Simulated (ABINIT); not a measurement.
# A GW chain in ABINIT: PbO (Massicot), part 2 of 3

Aim: the G0W0 gap of PbO (Massicot) on LDA, step by step.

ABINIT 10.8.3; LDA and many-body steps on it, plane waves. Known limits of the many-body steps: not at the basis limit; no spin-orbit coupling; coarse k mesh.

So far. Step 2 (Ground state): The gap is indirect, with the least direct gap 0.27 eV higher.

**3. Bands along the symmetry lines**

Level of this step: DFT, LDA, plane waves, norm-conserving pseudopotentials (ABINIT).

The cheap functional maps the bands first; the places of the edges decide which points the dearer methods must see.

File run.abi:

```
acell 3*1.0 Angstrom
rprim 
  5.893100000000 0.000000000000 0.000000000000
  0.000000000000 5.490400000000 0.000000000000
  0.000000000000 0.000000000000 4.752800000000
ntypat 2
znucl 82 8
natom 8
typat 1 1 1 1 2 2 2 2
xred 
  0.229700000000 0.988400000000 0.250000000000
  0.770300000000 0.011600000000 0.750000000000
  0.229700000000 0.511600000000 0.750000000000
  0.770300000000 0.488400000000 0.250000000000
  0.865300000000 0.091700000000 0.250000000000
  0.134700000000 0.908300000000 0.750000000000
  0.865300000000 0.408300000000 0.750000000000
  0.134700000000 0.591700000000 0.250000000000
pp_dirpath "pseudos"
pseudos "Pb.upf, O.upf"
ecut 42
iscf -2
irdden 1
kptopt 0
nkpt 40
kpt 
  0.00000000 0.00000000 0.00000000
  0.16666667 0.00000000 0.00000000
  0.33333333 0.00000000 0.00000000
  0.50000000 0.00000000 0.00000000
  0.50000000 0.16666667 0.00000000
  0.50000000 0.33333333 0.00000000
  0.50000000 0.50000000 0.00000000
  0.33333333 0.50000000 0.00000000
  0.16666667 0.50000000 0.00000000
  0.00000000 0.50000000 0.00000000
  0.00000000 0.33333333 0.00000000
  0.00000000 0.16666667 0.00000000
  0.00000000 0.00000000 0.00000000
  0.00000000 0.00000000 0.16666667
  0.00000000 0.00000000 0.33333333
  0.00000000 0.00000000 0.50000000
  0.16666667 0.00000000 0.50000000
  0.33333333 0.00000000 0.50000000
  0.50000000 0.00000000 0.50000000
  0.50000000 0.16666667 0.50000000
  0.50000000 0.33333333 0.50000000
  0.50000000 0.50000000 0.50000000
  0.33333333 0.50000000 0.50000000
  0.16666667 0.50000000 0.50000000
  0.00000000 0.50000000 0.50000000
  0.00000000 0.33333333 0.50000000
  0.00000000 0.16666667 0.50000000
  0.00000000 0.00000000 0.50000000
  0.50000000 0.00000000 0.00000000
  0.50000000 0.00000000 0.16666667
  0.50000000 0.00000000 0.33333333
  0.50000000 0.00000000 0.50000000
  0.00000000 0.50000000 0.00000000
  0.00000000 0.50000000 0.16666667
  0.00000000 0.50000000 0.33333333
  0.00000000 0.50000000 0.50000000
  0.50000000 0.50000000 0.00000000
  0.50000000 0.50000000 0.16666667
  0.50000000 0.50000000 0.33333333
  0.50000000 0.50000000 0.50000000
istwfk *1
nband 63
nbdbuf 2
tolwfr 1e-08
nstep 40
prtwf 0
prtvol 0
indata_prefix "in"
outdata_prefix "out"
tmpdata_prefix "tmp"
```

Started as:

```
> OMP_NUM_THREADS=1 mpirun -n 16 abinit run.abi > log
```

Numbers of over 12 decimals in the logs are rounded to 6 here.

What it wrote:

```text
.Version 10.8.3 of ABINIT. v10.8.2 released Aug 2026.

 Symmetries : space group Pb c m (# 57); Bravais oP (primitive ortho.)
[... echo of the input left out ...]
== DATASET  1 ==================================================================
-   mpi_nproc: 16, omp_nthreads: 1 (-1 if OMP is not activated)
-    --> not optimal distribution: autoparal keyword recommended in input file <--

--- !DatasetInfo
iteration_state: {dtset: 1, }
dimensions: {natom: 8, nkpt: 40, mband: 63, nsppol: 1, nspinor: 1, nspden: 1, mpw: 13562, }
cutoff_energies: {ecut:  42.0, pawecutdg:  -1.0, }
electrons: {nelect:   1.12000000E+02, charge:   0.00000000E+00, occopt:   1.00000000E+00, tsmear:   1.00000000E-02, }

 Real(R)+Recip(G) space primitive vectors, cartesian coordinates (Bohr,Bohr^-1):
 R(1)= 11.1363450  0.0000000  0.0000000  G(1)=  0.0897961  0.0000000  0.0000000
 R(2)=  0.0000000 10.3753523  0.0000000  G(2)=  0.0000000  0.0963823  0.0000000
 R(3)=  0.0000000  0.0000000  8.9814903  G(3)=  0.0000000  0.0000000  0.1113401
 Unit cell volume ucvol=  1.0377529E+03 bohr^3
 Angles (23,13,12)=  9.00000000E+01  9.00000000E+01  9.00000000E+01 degrees

 getcut: wavevector=  0.0000  0.0000  0.0000  ngfft=  72  64  54
         ecut(hartree)=     42.000   => boxcut(ratio)=   2.06089

--- Pseudopotential description ------------------------------------------------
- Pb Generated using ONCVPSP code by D. R. Hamann
- 82.00000  22.00000  180309                  znucl, zion, pspdat
12 -1012 2 -1 1638                            pspcod,pspxc,lmax,lloc,mmax
     nproj     2     2     2
  pspatm : epsatm=   27.30978712
         --- l  ekb(1:nproj) -->
             0   16.851372    2.162897
             1    7.374276    1.238028
             2    3.349308    0.414357
 pspatm: atomic psp has been read  and splines computed

- O Generated using ONCVPSP code by D. R. Hamann
-  8.00000   6.00000  201201                  znucl, zion, pspdat
12 -1012 2 -1 926                             pspcod,pspxc,lmax,lloc,mmax
     nproj     2     2     1
  pspatm : epsatm=    6.24525921
         --- l  ekb(1:nproj) -->
[...]
2   -1.033686
 pspatm: atomic psp has been read  and splines computed

--------------------------------------------------------------------------------

================================================================================
 prteigrs : about to open file out_EIG
 Non-SCF case, kpt    1 (  0.00000  0.00000  0.00000), residuals and eigenvalues=
  7.44E-09  5.44E-09  5.75E-09  6.12E-09  2.28E-09  3.23E-09  2.66E-09  4.02E-09
  3.06E-09  2.85E-09  2.63E-09  7.47E-09  2.83E-09  3.88E-09  3.27E-09  3.36E-09
  9.69E-09  3.44E-09  9.78E-09  1.87E-09  5.12E-09  8.93E-09  8.66E-09  5.98E-09
[...]
4.60E-09  2.19E-09  5.47E-09  7.22E-09  7.46E-09  1.66E-07  9.94E-06
 -4.8436E+00 -4.8436E+00 -4.8436E+00 -4.8436E+00 -2.6965E+00 -2.6965E+00
[...]
--- !ResultsGS
iteration_state: {dtset: 1, }
comment   : Summary of ground state results
lattice_vectors:
- [ 11.1363450,   0.0000000,   0.0000000, ]
- [  0.0000000,  10.3753523,   0.0000000, ]
- [  0.0000000,   0.0000000,   8.9814903, ]
lattice_lengths: [  11.13635,   10.37535,    8.98149, ]
lattice_angles: [ 90.000,  90.000,  90.000, ] # degrees, (23, 13, 12)
lattice_volume:   1.0377529E+03
convergence: {deltae:  0.000E+00, res2:  0.000E+00, residm:  9.990E-09, diffor:  0.000E+00, }
etotal    :  -9.04952370E+02
entropy   :   0.00000000E+00
fermie    :   2.33584994E-01
cartesian_stress_tensor: null
pressure_GPa: null
xred      :
- [  2.2970E-01,   9.8840E-01,   2.5000E-01, Pb]
- [  7.7030E-01,   1.1600E-02,   7.5000E-01, Pb]
- [  2.2970E-01,   5.1160E-01,   7.5000E-01, Pb]
- [  7.7030E-01,   4.8840E-01,   2.5000E-01, Pb]
- [  8.6530E-01,   9.1700E-02,   2.5000E-01,  O]
- [  1.3470E-01,   9.0830E-01,   7.5000E-01,  O]
- [  8.6530E-01,   4.0830E-01,   7.5000E-01,  O]
- [  1.3470E-01,   5.9170E-01,   2.5000E-01,  O]
cartesian_forces: null
force_length_stats: {min: null, max: null, mean: null, }

 Integrated electronic density in atomic spheres:
 ------------------------------------------------
 Atom  Sphere_radius  Integrated_density
[...]
================================================================================

 ----iterations are completed or convergence reached----

 Mean square residual over all n,k,spin=   51.432E-10; max=  99.896E-10
 reduced coordinates (array xred) for    8 atoms
[...]
0.865300000000      0.408300000000      0.750000000000
       0.134700000000      0.591700000000      0.250000000000

 cartesian coordinates (angstrom) at end:
    1      1.353645     5.426711     1.188200
    2      4.539455     0.063689     3.564600
    3      1.353645     2.808889     3.564600
[...]
7      5.099299     2.241730     3.564600
    8      0.793801     3.248670     1.188200
 length scales=  1.889726125908  1.889726125908  1.889726125908 bohr
              =  1.000000000000  1.000000000000  1.000000000000 angstroms
 prteigrs : about to open file out_EIG
 Eigenvalues (hartree) for nkpt=  40  k points:
 kpt#   1, nband= 63, wtk=  1.00000, kpt=  0.0000  0.0000  0.0000 (reduced coord)
[...]
kpt#   2, nband= 63, wtk=  1.00000, kpt=  0.1667  0.0000  0.0000 (reduced coord)
[...]
kpt#   3, nband= 63, wtk=  1.00000, kpt=  0.3333  0.0000  0.0000 (reduced coord)
[...]
kpt#  39, nband= 63, wtk=  1.00000, kpt=  0.5000  0.5000  0.3333 (reduced coord)
[...]
0.31005    0.31005    0.34821    0.34821    0.45859    0.45882    0.47505
 kpt#  40, nband= 63, wtk=  1.00000, kpt=  0.5000  0.5000  0.5000 (reduced coord)
[...]
-0.03666   -0.03666   -0.03666   -0.03666    0.15374    0.15374    0.15374    0.15374
   0.18016    0.18016    0.18016    0.18016    0.21393    0.21393    0.21393    0.21393
   0.32456    0.32456    0.32456    0.32456    0.48733    0.48733    0.48733

== END DATASET(S) ==============================================================
================================================================================

 -outvars: echo values of variables after computation  --------
            nband          63
             nkpt          40
          spgroup          57
 [... the other variables as echoed above ...]

 Calculation completed.
```

Run time: 66 s. Hardware: 16 MPI ranks of Arm Neoverse V2, shared host; peak memory 1.9 GiB.

Numbers from this step:

```
gap                        : 2.081 eV
k of the valence top       : 0.5, 0, 0
k of the conduction bottom : 0.5, 0.5, 0.3333
least direct gap           : 2.363 eV
```

The gap is 2.081 eV, −0.280 eV from the run before at this level.

The electronic bands at the labelled points (eV, zero at the top of the highest filled band):

| point | band 53 | band 54 | band 55 | band 56 | band 57 | band 58 | band 59 | band 60 |
| --- | --- | --- | --- | --- | --- | --- | --- | --- |
| Γ | -1.26 | -1.24 | -0.36 | -0.01 | 3.35 | 3.87 | 4.53 | 5.29 |
| X | -1.31 | -0.63 | -0.48 | 0.00 | 2.75 | 3.17 | 3.64 | 4.88 |
| S | -0.64 | -0.64 | -0.48 | -0.48 | 3.08 | 3.08 | 4.10 | 4.10 |
| Y | -0.96 | -0.96 | -0.19 | -0.19 | 4.06 | 4.06 | 4.90 | 4.90 |
| Γ | -1.26 | -1.24 | -0.36 | -0.01 | 3.35 | 3.87 | 4.53 | 5.29 |
| Z | -0.83 | -0.83 | -0.26 | -0.26 | 4.12 | 4.12 | 4.82 | 4.82 |
| U | -0.50 | -0.50 | -0.38 | -0.38 | 3.13 | 3.13 | 3.66 | 3.66 |
| R | -0.54 | -0.54 | -0.54 | -0.54 | 2.48 | 2.48 | 2.48 | 2.48 |
| T | -0.77 | -0.77 | -0.77 | -0.77 | 3.38 | 3.38 | 3.38 | 3.38 |
| Z | -0.83 | -0.83 | -0.26 | -0.26 | 4.12 | 4.12 | 4.82 | 4.82 |
| jump to X | -1.31 | -0.63 | -0.48 | 0.00 | 2.75 | 3.17 | 3.64 | 4.88 |
| U | -0.50 | -0.50 | -0.38 | -0.38 | 3.13 | 3.13 | 3.66 | 3.66 |
| jump to Y | -0.96 | -0.96 | -0.19 | -0.19 | 4.06 | 4.06 | 4.90 | 4.90 |
| T | -0.77 | -0.77 | -0.77 | -0.77 | 3.38 | 3.38 | 3.38 | 3.38 |
| jump to S | -0.64 | -0.64 | -0.48 | -0.48 | 3.08 | 3.08 | 4.10 | 4.10 |
| R | -0.54 | -0.54 | -0.54 | -0.54 | 2.48 | 2.48 | 2.48 | 2.48 |

**4. Empty states on the mesh, 2×2×2 mesh, 171 bands**

The sums over transitions need many empty states on a uniform mesh; this step solves for them.

File run.abi:

```
acell 3*1.0 Angstrom
rprim 
  5.893100000000 0.000000000000 0.000000000000
  0.000000000000 5.490400000000 0.000000000000
  0.000000000000 0.000000000000 4.752800000000
ntypat 2
znucl 82 8
natom 8
typat 1 1 1 1 2 2 2 2
xred 
  0.229700000000 0.988400000000 0.250000000000
  0.770300000000 0.011600000000 0.750000000000
  0.229700000000 0.511600000000 0.750000000000
  0.770300000000 0.488400000000 0.250000000000
  0.865300000000 0.091700000000 0.250000000000
  0.134700000000 0.908300000000 0.750000000000
  0.865300000000 0.408300000000 0.750000000000
  0.134700000000 0.591700000000 0.250000000000
pp_dirpath "pseudos"
pseudos "Pb.upf, O.upf"
ecut 42
ngkpt 2 2 2
nshiftk 1
shiftk 0 0 0
kptopt 1
chksymbreak 0
iscf -2
irdden 1
istwfk *1
nband 171
nbdbuf 14
tolwfr 1e-09
nstep 60
prtvol 0
indata_prefix "in"
outdata_prefix "out"
tmpdata_prefix "tmp"
```

Started as:

```
> OMP_NUM_THREADS=2 mpirun -n 8 abinit run.abi > log
```

What it wrote:

```text
.Version 10.8.3 of ABINIT. v10.8.2 released Aug 2026.

 Symmetries : space group Pb c m (# 57); Bravais oP (primitive ortho.)
[... echo of the input left out ...]
== DATASET  1 ==================================================================
-   mpi_nproc: 8, omp_nthreads: 2 (-1 if OMP is not activated)

--- !DatasetInfo
iteration_state: {dtset: 1, }
dimensions: {natom: 8, nkpt: 8, mband: 171, nsppol: 1, nspinor: 1, nspden: 1, mpw: 13562, }
cutoff_energies: {ecut:  42.0, pawecutdg:  -1.0, }
electrons: {nelect:   1.12000000E+02, charge:   0.00000000E+00, occopt:   1.00000000E+00, tsmear:   1.00000000E-02, }

 Real(R)+Recip(G) space primitive vectors, cartesian coordinates (Bohr,Bohr^-1):
 R(1)= 11.1363450  0.0000000  0.0000000  G(1)=  0.0897961  0.0000000  0.0000000
 R(2)=  0.0000000 10.3753523  0.0000000  G(2)=  0.0000000  0.0963823  0.0000000
 R(3)=  0.0000000  0.0000000  8.9814903  G(3)=  0.0000000  0.0000000  0.1113401
 Unit cell volume ucvol=  1.0377529E+03 bohr^3
 Angles (23,13,12)=  9.00000000E+01  9.00000000E+01  9.00000000E+01 degrees

 getcut: wavevector=  0.0000  0.0000  0.0000  ngfft=  72  64  54
         ecut(hartree)=     42.000   => boxcut(ratio)=   2.06089

--- Pseudopotential description ------------------------------------------------
- Pb Generated using ONCVPSP code by D. R. Hamann
- 82.00000  22.00000  180309                  znucl, zion, pspdat
12 -1012 2 -1 1638                            pspcod,pspxc,lmax,lloc,mmax
     nproj     2     2     2
  pspatm : epsatm=   27.30978712
         --- l  ekb(1:nproj) -->
             0   16.851372    2.162897
             1    7.374276    1.238028
             2    3.349308    0.414357
 pspatm: atomic psp has been read  and splines computed

- O Generated using ONCVPSP code by D. R. Hamann
-  8.00000   6.00000  201201                  znucl, zion, pspdat
12 -1012 2 -1 926                             pspcod,pspxc,lmax,lloc,mmax
     nproj     2     2     1
  pspatm : epsatm=    6.24525921
         --- l  ekb(1:nproj) -->
[...]
2   -1.033686
 pspatm: atomic psp has been read  and splines computed

--------------------------------------------------------------------------------

================================================================================
 prteigrs : about to open file out_EIG
 Non-SCF case, kpt    1 (  0.00000  0.00000  0.00000), residuals and eigenvalues=
  5.37E-10  5.83E-10  4.58E-10  4.33E-10  1.99E-10  7.33E-10  8.08E-10  8.37E-10
  1.95E-10  2.09E-10  2.09E-10  1.82E-10  7.39E-10  9.82E-10  8.25E-10  9.89E-10
  1.31E-10  6.04E-10  5.75E-10  5.67E-10  6.62E-10  6.34E-10  8.08E-10  8.86E-10
[...]
-4.8436E+00 -4.8436E+00 -4.8436E+00 -4.8436E+00 -2.6965E+00 -2.6965E+00
 -2.6964E+00 -2.6964E+00 -2.6962E+00 -2.6962E+00 -2.6962E+00 -2.6962E+00
 -2.6945E+00 -2.6945E+00 -2.6945E+00 -2.6945E+00 -4.0588E-01 -4.0262E-01
[...]
1.6415E+00  1.6421E+00  1.6675E+00  1.6735E+00  1.6785E+00  1.6913E+00
  1.6924E+00  1.6927E+00  1.7065E+00  1.7277E+00  1.7380E+00  1.7404E+00
[...]
prteigrs : prtvol=0 or 1, do not print more k-points.

--- !ResultsGS
iteration_state: {dtset: 1, }
comment   : Summary of ground state results
lattice_vectors:
- [ 11.1363450,   0.0000000,   0.0000000, ]
- [  0.0000000,  10.3753523,   0.0000000, ]
- [  0.0000000,   0.0000000,   8.9814903, ]
lattice_lengths: [  11.13635,   10.37535,    8.98149, ]
lattice_angles: [ 90.000,  90.000,  90.000, ] # degrees, (23, 13, 12)
lattice_volume:   1.0377529E+03
convergence: {deltae:  0.000E+00, res2:  0.000E+00, residm:  9.964E-10, diffor:  0.000E+00, }
etotal    :  -9.04952370E+02
entropy   :   0.00000000E+00
fermie    :   2.33584994E-01
cartesian_stress_tensor: null
pressure_GPa: null
xred      :
- [  2.2970E-01,   9.8840E-01,   2.5000E-01, Pb]
- [  7.7030E-01,   1.1600E-02,   7.5000E-01, Pb]
- [  2.2970E-01,   5.1160E-01,   7.5000E-01, Pb]
- [  7.7030E-01,   4.8840E-01,   2.5000E-01, Pb]
- [  8.6530E-01,   9.1700E-02,   2.5000E-01,  O]
- [  1.3470E-01,   9.0830E-01,   7.5000E-01,  O]
- [  8.6530E-01,   4.0830E-01,   7.5000E-01,  O]
- [  1.3470E-01,   5.9170E-01,   2.5000E-01,  O]
cartesian_forces: null
force_length_stats: {min: null, max: null, mean: null, }

 Integrated electronic density in atomic spheres:
 ------------------------------------------------
 Atom  Sphere_radius  Integrated_density
[...]
================================================================================

 ----iterations are completed or convergence reached----

 Mean square residual over all n,k,spin=   46.465E-11; max=  99.636E-11
 reduced coordinates (array xred) for    8 atoms
[...]
0.134700000000      0.591700000000      0.250000000000

 cartesian coordinates (angstrom) at end:
    1      1.353645     5.426711     1.188200
    2      4.539455     0.063689     3.564600
    3      1.353645     2.808889     3.564600
[...]
7      5.099299     2.241730     3.564600
    8      0.793801     3.248670     1.188200
 length scales=  1.889726125908  1.889726125908  1.889726125908 bohr
              =  1.000000000000  1.000000000000  1.000000000000 angstroms
 prteigrs : about to open file out_EIG
 Eigenvalues (hartree) for nkpt=   8  k points:
 kpt#   1, nband=171, wtk=  0.12500, kpt=  0.0000  0.0000  0.0000 (reduced coord)
[...]
1.61879    1.62990    1.63638    1.64047    1.64148    1.64207    1.66753    1.67345
   1.67851    1.69125    1.69237    1.69273    1.70650    1.72768    1.73802    1.74044
   1.74974    1.75320    1.75897
 prteigrs : prtvol=0 or 1, do not print more k-points.

== END DATASET(S) ==============================================================
================================================================================

 -outvars: echo values of variables after computation  --------
            nband         171
             nkpt           8
          spgroup          57
 [... the other variables as echoed above ...]

 Calculation completed.
```

Wall time 62 s (8 MPI ranks); peak memory 0.94 GiB; 12 min of CPU time.

This step gave:

| Item | Value |
| --- | --- |
| gap | 2.475 eV |
| k of the valence top | 0.5, 0, 0 |
| k of the conduction bottom | 0.5, 0.5, 0.5 |
| least direct gap | 2.745 eV |
| k points computed | 8 |
| lowest point of the top converged band, above the valence top | 37.61 eV |

On this mesh the gap is 2.475 eV. The earlier step found 2.361 eV, so this mesh misses an edge.

**5. Screening, 2×2×2 mesh, 157 bands, screening to 106.1 eV**

The RPA dielectric matrix is built and inverted for each q.

This step: RPA screening on LDA, plane waves, norm-conserving pseudopotentials.

Changes to run.abi since step 4:

```diff
@@ -26,10 +26,11 @@
 chksymbreak 0
-iscf -2
-irdden 1
 istwfk *1
-nband 171
-nbdbuf 14
-tolwfr 1e-09
-nstep 60
-prtvol 0
+occopt 1
+irdwfk 1
+optdriver 3
+nband 157
+ecuteps 3.9
+inclvkb 2
+awtr 1
+symchi 1
 indata_prefix "in"
```

Started as:

```
> OMP_NUM_THREADS=1 mpirun -n 16 abinit run.abi > log
```

What it wrote:

```text
.Version 10.8.3 of ABINIT. v10.8.2 released Aug 2026.

 Symmetries : space group Pb c m (# 57); Bravais oP (primitive ortho.)
[... echo of the input left out ...]
== DATASET  1 ==================================================================
-   mpi_nproc: 16, omp_nthreads: 1 (-1 if OMP is not activated)

--- !DatasetInfo
iteration_state: {dtset: 1, }
dimensions: {natom: 8, nkpt: 8, mband: 157, nsppol: 1, nspinor: 1, nspden: 1, mpw: 13562, }
cutoff_energies: {ecut:  42.0, pawecutdg:  -1.0, }
electrons: {nelect:   1.12000000E+02, charge:   0.00000000E+00, occopt:   1.00000000E+00, tsmear:   1.00000000E-02, }

 SCREENING: Calculation of the susceptibility and dielectric matrices

 Based on a program developped by R.W. Godby, V. Olevano, G. Onida, and L. Reining.
 Incorporated in ABINIT by V. Olevano, G.-M. Rignanese, and M. Torrent.
.Using double precision arithmetic ; gwpc =  8

[... cell and pseudopotentials left out ...]
--------------------------------------------------------------------------------

 ==== K-mesh for the wavefunctions ====
 Number of points in the irreducible wedge :     8
[... list of points left out ...]
 Together with  8 symmetry operations and time-reversal symmetry
 yields     8 points in the full Brillouin Zone.

 ==== Q-mesh for the screening function ====
 Number of points in the irreducible wedge :     8
[... list of points left out ...]
 Together with  8 symmetry operations and time-reversal symmetry
 yields     8 points in the full Brillouin Zone.

 setmesh: FFT mesh size selected  =    45x   40x   36
          total number of points  =        64800

 vcoul_init : cutoff-mode = AUXILIARY_FUNCTION
 q-points for optical limit:   1
     1)      0.000010    0.000020    0.000030

- screening: taking advantage of time-reversal symmetry
- Maximum band index for partially occupied states nbvw = 56
- Remaining bands to be divided among processors   nbcw = 101
- Number of bands treated by each node ~6

 Number of electrons calculated from density =  112.0000; Expected =  112.0000
 average of density, n =  0.107926
 r_s =    1.3030
 omega_plasma =   31.6897 [eV]

 calculating chi0 at frequencies [eV] :
  1    0.000000E+00    0.000000E+00
  2    0.000000E+00    3.168966E+01

--------------------------------------------------------------------------------
  q-point number  1        q = ( 0.000000, 0.000000, 0.000000) [r.l.u.]
--------------------------------------------------------------------------------
[... chi0 elements left out ...]
 For q-point:  0.000010 0.000020 0.000030
  dielectric constant =   6.2130
  dielectric constant without local fields =   6.9698

  Average fulfillment of the sum rule on Im[epsilon] for q-point    1 :     45.08  [%]
[... wings left out ...]
  q-point number  2        q = ( 0.500000, 0.000000, 0.000000) [r.l.u.]
--------------------------------------------------------------------------------
[... chi0 elements left out ...]
  Average fulfillment of the sum rule on Im[epsilon] for q-point    2 :     53.94  [%]

 [... 6 further q-points ...]
```

Wall time 70 s (16 MPI ranks); peak memory 12 GiB; 19 min of CPU time.

This step gave:

```
ε∞ with local fields, on this mesh, along the program's q direction : 6.213
the same without local fields                                       : 6.970
plasma frequency                                                    : 31.69 eV
plane waves in the screening matrix                                 : 375
```

Local fields lower ε∞ by 11 %. On a Γ-centred mesh this coarse the value itself is usually too large, while a short band sum pulls it down.

(Part 2 of 3 ends here.)

[Paths, hosts, dates, memory and timing lines, banners, echoed tables and standing remarks are left out of the program output.]

[Logs are printed without paths, hosts, clocks, repeated set-up lines and the standing remarks that a program may print on its own settings, such as how far it seeks lower states.]

[Runs of the session that timed out or met a known fault of the program may be left out.]

[Hosts, paths, dates, database ids (printed as entryN), source tags and the programs' standing remarks are cut or masked in the printed files.]

[G0W0 gaps are taken among the corrected bands and points alone; a level outside them can change the order at an edge.]

[Where the unnamed code stands beside ABINIT at settings called matched, ABINIT's density can come from a denser mesh and the files from another edition; pairs whose starting gaps differed by over 0.03 eV were left out, so agreement reads better than it is.]
